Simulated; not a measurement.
# Collinear magnetic orders of MnSe in F-43m, not its usual structure

Aim: find out whether MnSe in F-43m, not its usual structure carries moments, and which collinear order costs least.

Main program and level: unnamed code; PBEsol with U = 3.2 eV on Mn d; plane-wave spin-polarised DFT, collinear, default PAW files, self-consistent single point.

The database entry behind the starting cell is an old determination (1938), so it need not match the best structure at ambient conditions.

## Step 1: The starting structure

Symmetry: F-43m, No. 216, cubic system. Conventional cell: a = 5.820 Å, b = 5.820 Å, c = 5.820 Å, α = 90.00°, β = 90.00°, γ = 90.00°. Nearest to Mn lie 4 Se at 2.52 Å. Nearest to Se lie 4 Mn at 2.52 Å. Farther neighbours and most contacts between anions are not listed.

## Step 2: Run 1 (ferro +)

A self-consistent run from these starting moments shows which magnetic state they lead to.

All moments start parallel, the simplest order.

input.yaml reads:

```yaml
crystal:
  lattice:
    - [0.0, 2.91, 2.91]
    - [2.91, 0.0, 2.91]
    - [2.91, 2.91, 0.0]
  atoms:
    - { symbol: Mn, position: [0.0, 0.0, 0.0], spin: 4.5 }
    - { symbol: Se, position: [0.25, 0.25, 0.25] }
magnetization:
  spin_polarized: true
kpoints:
  mp_grid: { grid: [8, 8, 8] }
hamiltonian:
  xc: pbesol
  hubbard: { sites: [{ species: Mn, l: d, u_eff: 3.2 }] }
scf:
  occupations: { method: fermi_dirac, width: 0.1 }
checkpoint:
  write: ground.run
  compress: false
  write_wavefunctions: false
  write_every: 100000
```

Started as:

```bash
> dft run input.yaml --threads 2 --pin off --max-ram 5120MiB --backend cpu --events-out ev --progress --plain --runs-dir out
```

Numbers of over 12 decimals in the logs are rounded to 6 here.

Output:

```text
Mn: projections on atomic orbitals take those of the free atom [Ne] 3s2 3p6 3d5 4s2, of charge +0.00 (hamiltonian.pseudopotentials.projection_atoms); the dataset's partial waves leave at most 9.0e-7 of an orbital's norm unspanned inside its sphere
Se: projections on atomic orbitals take those of the free atom [Ar] 3d10 4s2 4p4, of charge +0.00 (hamiltonian.pseudopotentials.projection_atoms); the dataset's partial waves leave at most 2.3e-6 of an orbital's norm unspanned inside its sphere
Engine: dft, aarch64-unknown-linux-gnu
Pseudopotentials: kind: paw
Pseudopotential: Mn, paw, valence charge 15, recommended cutoff 420 eV (normal), Mn.paw
Pseudopotential: Se, paw, valence charge 16, recommended cutoff 420 eV (normal), Se.paw
Functional definition: PBEsol
  exchange = pbesol_x
  correlation = pbesol_c
Crystal: 2 atoms, lattice volume = 49.284 Å³
Basis set: ecut = 420 eV, 941 PW (Γ)
Bands: 22, of which v1, the nominal top of the filled ones, is band 16 counted from 1 (15 counted from 0)
Symmetry: 24 space group operations
Space group: F-43m (ITA 216), of the structure as read, at distance tolerance 3.7e-5 Å
Magnetic group: BNS 216.74 (UNI 1576), of the structure as read, at distance tolerance 3.7e-5 Å
k-points: 29 of 512 (time reversal used)
Non-local potential: Mn, projectors of the file, l = 0: 3, l = 1: 2, l = 2: 3, l = 3: 1
Non-local potential: Se, projectors of the file, l = 0: 2, l = 1: 2, l = 2: 3, l = 3: 1
PAW form: soft (Blöchl's): semilocal exchange-correlation on the pseudo side does not see the compensation charge
PAW frozen core: Mn, regenerated for the run's functional, and the local potential with it (the file was generated under x = pbe(κ = 0.804, μ = 0.219515), c = pbe(β = 0.066725))
PAW frozen core: Se, regenerated for the run's functional, and the local potential with it (the file was generated under x = pbe(κ = 0.804, μ = 0.219515), c = pbe(β = 0.066725))
PAW one-centre angular grid: Mn, 590 points (default); XC on 64 Gauss nodes
PAW one-centre angular grid: Se, 590 points (default); XC on 64 Gauss nodes
Initial density: superposition of atomic densities (chi_scale 0.1, normalization cell, long waves kept (reshape's long-wave potential 0.00 eV rms))
Starting moments: Σ|m| = 4.5 μB on 1 of 2 sites
Initial wavefunctions: pseudopotential atomic-orbital guess
Functional: x = pbesol(κ = 0.804, μ = 0.123457), c = pbesol(β = 0.046)
SCF iter   1: F=—  HF=-9294.406371 eV  |F-HF|=—  |Δ(HF+E_count)|=         —  Δρ=1.07e-1 (↑6.50e-2 ↓1.07e-1)  dr2=1.60e1  dr2_m=2.41e-1  M=4.095 μB ∫|m|=4.098 μB  β_m=0.30  ethr=3.10e-3  ⟨swp⟩=5.1  Hψ=5095  notcnv=0
preconditioner: auto → Kerker (q_TF=auto, 2.525 Å⁻¹)  [metal: Δε(μ)=0.043 eV  Ē_g=9.946 eV  σ=0.100 eV  W_gap=0.11  n_scr=14 (ndim 8)  ℏωp=19.1 eV  f_vac=0.034  D(μ)=3.91/eV (n_scr^D=58)]
spin=Collinear: Kerker preconditioning applied to the charge; magnetization (m = ρ↑ − ρ↓) channel mixes plain (no charge-response kernel on spin).
SCF iter   2: F=—  HF=-9292.564625 eV  |F-HF|=—  |Δ(HF+E_count)|=    1.84e0  Δρ=2.99e-2 (↑2.99e-2 ↓1.99e-2)  dr2=5.97e-1  dr2_m=1.76e-1  M=4.974 μB ∫|m|=4.978 μB  β_m=1.00  ethr=3.10e-3  ⟨swp⟩=3.1  Hψ=3288  notcnv=0  defer=5
SCF iter   3: F=—  HF=-9292.585632 eV  |F-HF|=—  |Δ(HF+E_count)|=   2.10e-2  Δρ=1.37e-2 (↑1.37e-2 ↓1.03e-2)  dr2=2.59e-1  dr2_m=6.75e-3  M=4.996 μB ∫|m|=4.998 μB  β_m=1.00  ethr=1.92e-3  ⟨swp⟩=2.2  Hψ=1887  notcnv=0  defer=5
SCF iter   4: F=—  HF=-9292.614505 eV  |F-HF|=—  |Δ(HF+E_count)|=   2.89e-2  Δρ=4.80e-3 (↑2.96e-3 ↓4.80e-3)  dr2=2.73e-2  dr2_m=2.38e-3  M=4.999 μB ∫|m|=5.000 μB  β_m=0.30  ethr=8.35e-4  ⟨swp⟩=3.5  Hψ=2766  notcnv=0  defer=5
Mixer restart at iter 4: flushing history
spin-set hold released at iteration 4 (site moments contracting): the magnetisation degrees of freedom join the quasi-Newton model from the next iteration; the mixer history was flushed
SCF iter   5: F=—  HF=-9292.649585 eV  |F-HF|=—  |Δ(HF+E_count)|=   3.51e-2  Δρ=4.09e-3 (↑2.56e-3 ↓4.09e-3)  dr2=2.23e-2  dr2_m=1.28e-3  M=4.999 μB ∫|m|=5.000 μB  β_m=0.65  ethr=8.80e-5  ⟨swp⟩=1.5  Hψ=1699  notcnv=0  defer=5
SCF iter   6: F=—  HF=-9292.685280 eV  |F-HF|=—  |Δ(HF+E_count)|=   3.57e-2  Δρ=2.03e-3 (↑2.03e-3 ↓8.82e-4)  dr2=2.77e-3  dr2_m=3.32e-4  M=5.000 μB ∫|m|=5.000 μB  β_m=0.59  ethr=7.19e-5  ⟨swp⟩=2.0  Hψ=2236  notcnv=0  defer=5
SCF iter   7: F=—  HF=-9292.685277 eV  |F-HF|=—  |Δ(HF+E_count)|=   2.76e-6  Δρ=6.65e-4 (↑6.65e-4 ↓5.82e-4)  dr2=1.05e-3  dr2_m=2.55e-5  M=5.000 μB ∫|m|=5.000 μB  β_m=0.79  ethr=8.92e-6  ⟨swp⟩=2.2  Hψ=2165  notcnv=0  defer=5
SCF iter   8: F=—  HF=-9292.685989 eV  |F-HF|=—  |Δ(HF+E_count)|=   7.12e-4  Δρ=2.27e-4 (↑2.27e-4 ↓1.97e-4)  dr2=1.31e-4  dr2_m=5.03e-6  M=5.000 μB ∫|m|=5.000 μB  β_m=0.90  ethr=3.38e-6  ⟨swp⟩=2.0  Hψ=1605  notcnv=0  defer=5
SCF iter   9: F=—  HF=-9292.686091 eV  |F-HF|=—  |Δ(HF+E_count)|=   1.01e-4  Δρ=1.58e-4 (↑1.58e-4 ↓8.35e-5)  dr2=1.85e-5  dr2_m=1.04e-6  M=5.000 μB ∫|m|=5.000 μB  β_m=0.95  ethr=4.22e-7  ⟨swp⟩=2.0  Hψ=1656  notcnv=0  defer=5
SCF iter  10: F=—  HF=-9292.686102 eV  |F-HF|=—  |Δ(HF+E_count)|=   1.12e-5  Δρ=3.79e-5 (↑3.79e-5 ↓1.54e-5)  dr2=1.07e-6  dr2_m=1.53e-7  M=5.000 μB ∫|m|=5.000 μB  β_m=0.83  ethr=5.97e-8  ⟨swp⟩=2.0  Hψ=2127  notcnv=0  defer=5
SCF iter  11: F=—  HF=-9292.686101 eV  |F-HF|=—  |Δ(HF+E_count)|=   7.68e-7  Δρ=7.19e-6 (↑7.19e-6 ↓7.01e-6)  dr2=9.10e-8  dr2_m=6.35e-9  M=5.000 μB ∫|m|=5.000 μB  β_m=0.79  ethr=3.23e-10  ⟨swp⟩=1.9  Hψ=3858  notcnv=0
iter 12 met the thresholds in force, and the SCF goes on: an eigenvalue changes by 0.52 meV, over its tolerance of 0.50 meV (output.eigenvalues, Limitations)
SCF iter  12: F=-9292.686101 eV  HF=-9292.686101 eV  |F-HF|=1.88e-8  |Δ(HF+E_count)|=   2.94e-8  Δρ=4.02e-6 (↑4.02e-6 ↓3.02e-6)  dr2=2.67e-8  dr2_m=1.08e-9  M=5.000 μB ∫|m|=5.000 μB  β_m=0.89  ethr=2.94e-10  ⟨swp⟩=3.0  Hψ=2690  notcnv=0
SCF iter  13: F=-9292.686101 eV  HF=-9292.686101 eV  |F-HF|=1.42e-9  |Δ(HF+E_count)|=   2.68e-8  Δρ=9.17e-7 (↑9.17e-7 ↓8.57e-7)  dr2=2.52e-9  dr2_m=2.20e-11  M=5.000 μB ∫|m|=5.000 μB  ethr=8.62e-11  ⟨swp⟩=1.0  Hψ=3164  notcnv=0
SCF 1 converged in 13 iterations: F = -9292.686101 eV  dr2 = 2.52e-9
  greatest PAW one-centre occupation: 1.003 electrons in one spin orbital (limit 2), on the Mn atom at site 0 (counted from 0), in its partial waves of l = 1
SCF converged after 13 iterations
an eigenvalue changed by more than its tolerance at an iteration that met the thresholds in force, so the SCF went on 1 time: the last check found none over its tolerance
Magnetization: 4.9996 μB (17.9998 up, 13.0002 down)
Absolute magnetization: 4.9996 μB (∫|ρ↑−ρ↓|, with the PAW one-centre terms)
Spin contamination: 0.0159 ħ² per cell (⟨S²⟩ above its minimum at these occupations)
Per-site moments (μB) at R_I (Å): [(4.384566, 1.039555), (0.039166, 1.039555)]
Free energy (F): -9292.686101 eV
Harris-Foulkes:  -9292.686101 eV  (|F-HF|=1.42e-9)
Internal energy: -9292.685686 eV  (E = F + TS)
E sigma→0 (E₀):  -9292.685894 eV
Entropy (-TS):   -0.000415 eV (-0.207 meV/atom)
Fermi energy:    8.446623 eV
--- Per-component energies (eV) ---
  E_band       = -745.474137
  E_kinetic    = 416.849265
  E_local      = -5131.537769  (includes V_loc(G=0)·N_el)
  E_nonlocal   = -339.866787
  E_hartree    = 2321.335539
  E_xc         = -213.343662
  E_vxc        = -239.374651  (∫ρ·V_xc dr)
  E_hubbard    = 0.477833  (on-site DFT+U / exact-exchange correction)
  E_vhub       = -7.466390  (the Hubbard potential's part of the band-sum identity)
  E_paw        = -3143.426035  (= ΣΔE_a)
  E_vpaw       = -86.749062  (= ΣTr[D̂ρ^β])
  E_aug_tail   = -0.000642  (compensation charges beyond the density's cutoff)
  E_ewald      = -3204.351529
  E_core_change = 1.178101  (= ΣΔE_core)
  E_smearing   = -0.000415  (= −TS)
  E_closure    = -0.000000  (closes the sum)
  Σ components = -9292.686101   (vs F -9292.686101, Δ=0.00e0)
Occupation matrices written to <dir>
```

The job ended after 4.5 s (2 threads of Arm Neoverse V2, shared host; peak memory 0.32 GiB).

Site moment by atom:

| atom | site moment (μB) |
| --- | --- |
| Mn1 | 4.38 |
| Se2 | 0.04 |

The run ends ferromagnetic, with moments up to 4.38 μB.

## Step 3: Run 2 (antiferro q=(0,1/2,1/2) +−)

Wavevectors q are in fractions of the reciprocal vectors of the first cell as typed.

Opposed moments come next; the k mesh has the same density, so that energies compare.

To compare like with like, the orbital state of the lowest run so far is carried over.

This order needs a doubled cell of 4 atoms.

input.yaml reads:

```yaml
crystal:
  lattice:
    - [0.0, 2.91, 2.91]
    - [5.82, 0.0, 5.82]
    - [5.82, 2.91, 2.91]
  atoms:
    - { symbol: Mn, position: [0.0, 0.0, 0.0], spin: 4.5 }
    - { symbol: Mn, position: [0.0, 0.5, 0.0], spin: -4.5 }
    - { symbol: Se, position: [0.25, 0.0, 0.25] }
    - { symbol: Se, position: [0.25, 0.5, 0.25] }
magnetization:
  spin_polarized: true
kpoints:
  mp_grid: { grid: [8, 4, 8] }
hamiltonian:
  xc: pbesol
  hubbard:
    occupation_matrices:
      a0_more:
        matrix:
          - [0.9963, 0.0, 0.0, 0.0, 0.0]
          - [0.0, 0.9932, 0.0, 0.0, 0.0]
          - [0.0, 0.0, 0.9932, 0.0, 0.0]
          - [0.0, 0.0, 0.0, 0.9963, 0.0]
          - [0.0, 0.0, 0.0, 0.0, 0.9932]
      a0_less:
        matrix:
          - [0.0261, 0.0, 0.0, 0.0, 0.0]
          - [0.0, 0.0797, 0.0, 0.0, 0.0]
          - [0.0, 0.0, 0.0797, 0.0, 0.0]
          - [0.0, 0.0, 0.0, 0.0261, 0.0]
          - [0.0, 0.0, 0.0, 0.0, 0.0797]
    sites:
      - { site: 0, l: d, u_eff: 3.2, starting_ns: [{ spin: up, occupation_matrix: a0_more }, { spin: down, occupation_matrix: a0_less }] }
      - { site: 1, l: d, u_eff: 3.2, starting_ns: [{ spin: up, occupation_matrix: a0_less }, { spin: down, occupation_matrix: a0_more }] }
scf:
  occupations: { method: fermi_dirac, width: 0.1 }
  lower_state_search: "off"
checkpoint:
  write: ground.run
  compress: false
  write_wavefunctions: false
  write_every: 100000
```

Output:

```text
basis.fft_grid_basis auto: the FFT boxes are laid along the combinations [[1, 0, 0], [0, 1, -1], [-1, 0, 1]] of the cell's own vectors, 4.115, 4.115 and 5.820 Å long. The dense box has 30×30×40 points. Along the cell's own vectors, as sized, it would have 30×60×48, 2.40 times as many. basis.fft_grid_basis: typed keeps the cell's own vectors: state it where this run's energies or levels are differenced outside the engine with another run's, or held beside a run that keeps those vectors.
[...]
Crystal: 4 atoms, lattice volume = 98.569 Å³
Basis set: ecut = 420 eV, 1923 PW (Γ), FFT grids on a1, a2−a3, −a1+a3
Bands: 43, of which v1, the nominal top of the filled ones, is band 31 counted from 1 (30 counted from 0)
Symmetry: 8 space group operations
[...]
k-points: 39 of 256 (time reversal used)
[...]
Starting moments: Σ|m| = 9 μB on 2 of 4 sites
Starting magnetic order: antiferromagnet; a translation exchanges its spin sublattices: spin-degenerate at every k-point
[...]
SCF iter   1: F=—  HF=-18589.535543 eV  |F-HF|=—  |Δ(HF+E_count)|=         —  Δρ=8.91e-2 (↑8.91e-2 ↓8.91e-2)  dr2=3.23e1  dr2_m=5.28e-1  M=0.000 μB ∫|m|=7.733 μB  β_m=0.30  ethr=3.10e-3  ⟨swp⟩=5.2  Hψ=5965  notcnv=0  defer=12
[...]
SCF iter   2: F=—  HF=-18585.468293 eV  |F-HF|=—  |Δ(HF+E_count)|=    4.07e0  Δρ=2.34e-2 (↑2.34e-2 ↓2.34e-2)  dr2=1.38e0  dr2_m=2.44e-1  M=0.000 μB ∫|m|=9.194 μB  β_m=1.00  ethr=3.10e-3  ⟨swp⟩=3.7  Hψ=3920  notcnv=0  defer=75
[...]
spin=Collinear: Resta preconditioning applied to the charge; magnetization (m = ρ↑ − ρ↓) channel mixes plain (no charge-response kernel on spin).
SCF iter   3: F=—  HF=-18585.467927 eV  |F-HF|=—  |Δ(HF+E_count)|=   3.66e-4  Δρ=1.20e-2 (↑1.20e-2 ↓1.20e-2)  dr2=5.04e-1  dr2_m=1.62e-2  M=0.000 μB ∫|m|=9.390 μB  β_m=1.00  ethr=2.23e-3  ⟨swp⟩=2.0  Hψ=2381  notcnv=0  defer=75
[...]
SCF iter  12: F=-18585.568202 eV  HF=-18585.568202 eV  |F-HF|=1.47e-9  |Δ(HF+E_count)|=   9.67e-9  Δρ=1.05e-6 (↑1.05e-6 ↓1.05e-6)  dr2=4.11e-9  dr2_m=1.85e-10  M=0.000 μB ∫|m|=9.563 μB  ethr=5.55e-11  ⟨swp⟩=1.0  Hψ=4445  notcnv=0
SCF 1 converged in 12 iterations: F = -18585.568202 eV  dr2 = 4.11e-9
[...]
SCF converged after 12 iterations
[...]
Magnetization: 0.0000 μB (31.0000 up, 31.0000 down)
Absolute magnetization: 9.5657 μB (∫|ρ↑−ρ↓|, with the PAW one-centre terms)
[...]
Per-site moments (μB) at R_I (Å): [(4.295488, 1.039555), (-4.295488, 1.039555), (-5.597371559288116e-17, 1.039555), (-1.573535753092274e-18, 1.039555)]
Free energy (F): -18585.568202 eV
[...]
Internal energy: -18585.568199 eV  (E = F + TS)
E sigma→0 (E₀):  -18585.568200 eV
Entropy (-TS):   -0.000003 eV (-0.001 meV/atom)
Fermi energy:    8.160951 eV
[...]
--- Specified on-site occupations, and those of the state reported ---
  electrons in the specified blocks: 10.5270 specified, 10.6246 found
  site 1 (l=d) ↑: largest change of an orbital's occupation 0.0203; electrons 0.2913 specified, 0.3499 found; spectral distance 0.0285
  site 0 (l=d) ↓: largest change of an orbital's occupation 0.0203; electrons 0.2913 specified, 0.3499 found; spectral distance 0.0285
[...]
Occupation matrices written to <dir>
```

Elapsed: 11 s, on 2 threads; peak memory 0.4 GiB.

Site moment by atom:

| atom | site moment (μB) |
| --- | --- |
| Mn1 | 4.30 |
| Mn2 | -4.30 |
| Se3 | 0.00 |
| Se4 | 0.00 |

The run ends antiferromagnetic, with moments up to 4.30 μB, 49.0 meV an atom below the first run in free energy.

(Continued in part 2 of 2.)

[Logs and program files are shortened in this print: banners, set-up blocks, solver, clock and traceback lines can be left out without a mark of their own.]

[Logs are printed without paths, hosts, clocks, repeated set-up lines and the standing remarks that a program may print on its own settings, such as how far it seeks lower states.]

[Hosts, paths, dates, database ids (printed as entryN), source tags and the programs' standing remarks are cut or masked in the printed files.]

[Where a cell is said to come from a database of computed structures, the database is the Materials Project.]
